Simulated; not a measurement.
# Angle-resolved view of trilayer T-VS2, part 4 of 4

Wanted: the bands by layer, the work function or ionisation potential, and valence spectra of trilayer T-VS2.

DFT, LDA, plane-wave PAW, default files, scalar-relativistic.

So far, work function, upper face (eV): step 3 (relaxing the atoms) 5.74; step 4 (layer-resolved bands, DOS and potential) 5.72.

### 5. Density and potential on the grid

The density, the localisation function and the potential are written on the grid, to look at the bonding.

input.yaml

```yaml
crystal:
  lattice:
    - [3.0544115931, 0.0, 0.0]
    - [-1.5272057965, 2.6451980332, 0.0]
    - [0.0, 0.0, 29.7066214663]
  atoms:
    - { symbol: S, position: [0.3333333333, 0.6666666667, 0.7261557498] }
    - { symbol: V, position: [0.0, 0.0, 0.6761685325], spin: 2.0 }
    - { symbol: S, position: [0.6666666667, 0.3333333333, 0.6275494365] }
    - { symbol: S, position: [0.3333333333, 0.6666666667, 0.5490462918] }
    - { symbol: V, position: [0.0, 0.0, 0.5], spin: 2.0 }
    - { symbol: S, position: [0.6666666667, 0.3333333333, 0.4509537082] }
    - { symbol: S, position: [0.3333333333, 0.6666666667, 0.3724505635] }
    - { symbol: V, position: [0.0, 0.0, 0.3238314675], spin: 2.0 }
    - { symbol: S, position: [0.6666666667, 0.3333333333, 0.2738442502] }
magnetization:
  spin_polarized: true
kpoints:
  mp_grid: { grid: [18, 18, 1] }
scf:
  occupations: { method: fermi_dirac, width: 0.05 }
  n_extra_bands: 9
hamiltonian:
  xc: lda
  pseudopotentials: { kind: paw }
output:
  forces: true
  write_density: true
  write_potential: true
  elf: true
  volumetric_format: npy
```

On the command line:

```sh
$ dft run input.yaml --threads 4 --pin off --max-ram 8192MiB --backend cpu --events-out ev --progress --plain --runs-dir out
```

Numbers of over 12 decimals in the logs are rounded to 6 here.

What it wrote:

```text
[...]
Crystal: 9 atoms, lattice volume = 240.015 Å³
Basis set: ecut = 420 eV, 4659 PW (Γ)
Bands: 47, of which v1, the nominal top of the filled ones, is band 38 counted from 1 (37 counted from 0)
Symmetry: 12 space group operations
[...]
k-points: 37 of 324
[...]
Starting moments: Σ|m| = 6 μB on 3 of 9 sites
[...]
SCF iter   1: F=—  HF=-13810.938999 eV  |F-HF|=—  |Δ(HF+E_count)|=         —  Δρ=7.25e-2 (↑7.25e-2 ↓3.92e-2)  dr2=7.57e0  dr2_m=5.94e0  M=0.387 μB ∫|m|=1.177 μB  β_m=0.30  ethr=3.10e-3  ⟨swp⟩=8.1  Hψ=16398  notcnv=0
[...]
SCF iter  12: F=-13807.033577 eV  HF=-13807.033577 eV  |F-HF|=2.06e-9  |Δ(HF+E_count)|=   6.07e-9  Δρ=4.45e-7 (↑4.45e-7 ↓2.79e-7)  dr2=2.34e-9  dr2_m=3.94e-11  M=-0.000 μB ∫|m|=0.000 μB  ethr=3.63e-11  ⟨swp⟩=13.4  Hψ=26245  notcnv=0
SCF 1 converged in 12 iterations: F = -13807.033577 eV  dr2 = 2.34e-9
[...]
SCF converged after 12 iterations
Magnetization: -0.0000 μB (37.5000 up, 37.5000 down)
Absolute magnetization: 0.0000 μB (∫|ρ↑−ρ↓|, with the PAW one-centre terms)
[...]
Per-site moments (μB) at R_I (Å): [(4.170853325196873e-7, 0.950979), (-2.9806206929340524e-6, 0.940268), (6.232382150297841e-7, 0.940268), (1.2325856245725807e-6, 0.943594), (-5.705824691382155e-6, 0.943594), (1.232585624574444e-6, 0.943594), (6.232382150671109e-7, 0.940268), (-2.9806206929368587e-6, 0.940268), (4.1708533251636303e-7, 0.950979)]
Free energy (F): -13807.033577 eV
[...]
Internal energy: -13806.989787 eV  (E = F + TS)
E sigma→0 (E₀):  -13807.011682 eV
Entropy (-TS):   -0.043790 eV (-4.866 meV/atom)
Fermi energy:    3.740353 eV
[...]
--- Forces (eV/Å), atoms counted from 1 ---
  atom   1  S     -0.00000000    -0.00000000     0.12870942
  atom   2  V     -0.00000000     0.00000000     0.14018803
  atom   3  S     -0.00000000     0.00000000     0.04930387
  atom   4  S     -0.00000000    -0.00000000    -0.02160387
  atom   5  V      0.00000000    -0.00000000     0.00000000
  atom   6  S      0.00000000     0.00000000     0.02160387
  atom   7  S      0.00000000    -0.00000000    -0.04930387
  atom   8  V      0.00000000     0.00000000    -0.14018803
  atom   9  S      0.00000000     0.00000000    -0.12870942
  max |Σ_I F_I| component: 6.94e-18 eV/Å
--- Band table (eV; the first three rows and the last of 74) ---
  k-point 0 ↑: bands = [... 34 lower, 3.6501, 3.6544, 3.6544, 4.1469, 4.1469, 4.4576, 4.4576, 4.5759, ... 5 higher]
  k-point 1 ↑: bands = [... 34 lower, 3.4654, 3.4898, 3.5193, 4.0574, 4.1876, 4.3649, 4.5815, 4.6142, ... 5 higher]
  k-point 2 ↑: bands = [... 34 lower, 3.1285, 3.1812, 3.4745, 3.9616, 3.9975, 4.6020, 4.6522, 4.8638, ... 5 higher]
  k-point 36 ↓: bands = [... 34 lower, 0.8055, 0.8055, 4.5183, 4.5183, 4.8266, 4.8266, 4.8538, 4.9243, ... 5 higher]
```

The job ended after 19 s (4 threads of Arm Neoverse V2, shared host; peak memory 1.1 GiB; 76 s of CPU time).

ELF in the ca plane at fractional y = 0.000, with atoms of V within 0.2 Å of it. It is the smooth field of the valence electrons, not physical close to the nuclei.

Ten even steps from '0' (0.00) to '9' (0.79), each cell a mean:
```
00000000000000000001223899512200012226997222
00000000000000000235652465246520135633563356
00000000000000013589985212589852379973113799
00000000000000025899998534799973489996336999
00000000000000014799997323699962389985225899
00000000000000001367873222368741257852222588
00000000000000000013432787324310023325885234
00000000000000000001114989512100001127998211
```
Columns run along c (16.0 Å, from fractional 0.03 to 0.57 of the cell), rows up along a (3.1 Å). Atoms in or near the plane, at fractional coordinates: V at (0.50, 0.00), V at (0.32, 0.00).

Electrostatic potential energy in the ca plane at fractional y = 0.000, with atoms of V within 0.2 Å of it. With pseudopotentials it is smooth inside the atoms' cores, unlike the true potential.

Ten even steps from '0' (-28 eV) to '9' (9 eV), each cell a mean:
```
99999999999999999999872010168999999850000489
99999999999999999998885101478899998873003688
99999999999999999987777766777789987777667777
99999999999999999986568888865688876578888765
99999999999999999987677877776789876678778766
99999999999999999998877434677889988776335778
99999999999999999999874000278999998861001588
99999999999999999999971020068999999840110389
```
Columns run along c (16.0 Å, from fractional 0.03 to 0.57 of the cell; values clipped at the 3rd and 97th percentile), rows up along a (3.1 Å). Atoms in or near the plane, at fractional coordinates: V at (0.50, 0.00), V at (0.32, 0.00).

Valence density in the ca plane at fractional y = 0.000, with atoms of V within 0.2 Å of it. It is the smooth field of the valence electrons, not physical close to the nuclei.

Ten steps, logarithmic in the rise over the least value, from '0' (0 e/Å³) to '9' (15 e/Å³), each cell a mean:
```
00000000000000000001124898521100011236997321
00000000000000000011223565322211112224664222
00000000000000000112332222233221123332222333
00000000000000000123332222233321123332222333
00000000000000000123332222233321123332222333
00000000000000000012222343322211122223343222
00000000000000000001224687422110011235776321
00000000000000000001125899621100001137997421
```
Columns run along c (16.0 Å, from fractional 0.03 to 0.57 of the cell), rows up along a (3.1 Å). Atoms in or near the plane, at fractional coordinates: V at (0.50, 0.00), V at (0.32, 0.00).

### 6. Summary of results

```json
{"work function": "5.72 eV", "V 3d centre of the filled part above −10 eV, from the plotted curve, middle": "-2.82 eV"}
```

**Reading.** The Fermi level of trilayer T-VS2 lies 5.72 eV below the vacuum. At 21.2 eV the valence spectrum has its highest listed peaks within 10.8 eV at 0.2 eV (V 3d), 1.6 eV (S 3p), 2.9 eV (V 3d), 3.5 eV (V 3d) and 6.0 eV (S 3p). At 1486.7 eV the valence spectrum has its highest listed peaks within 13 eV at 2.9 eV (S 3p), 3.5 eV (S 3p), 6.0 eV (S 3p) and 12.5 eV (S 3s). The shell named is the one with most of the intensity, cross sections included, not always the one with most states there. In the main run, from 1486.7 eV towards hard X-rays the S 3s share grows by 31 points, as its cross section falls more slowly with photon energy than those of the shells it gains on. The structure comes from a computed Materials Project entry, not from a measurement. Small or evenly spaced maxima in the DOS and spectra can be ripples of the k-mesh.

[Logs are printed without paths, hosts, clocks, repeated set-up lines and the standing remarks that a program may print on its own settings, such as how far it seeks lower states.]

[Hosts, paths, dates, database ids (printed as entryN), source tags and the programs' standing remarks are cut or masked in the printed files.]

[Maps of the electrostatic potential energy from the program leave out the sawtooth potential of an applied field or a dipole correction, so their vacuum need not be flat; work functions include it.]
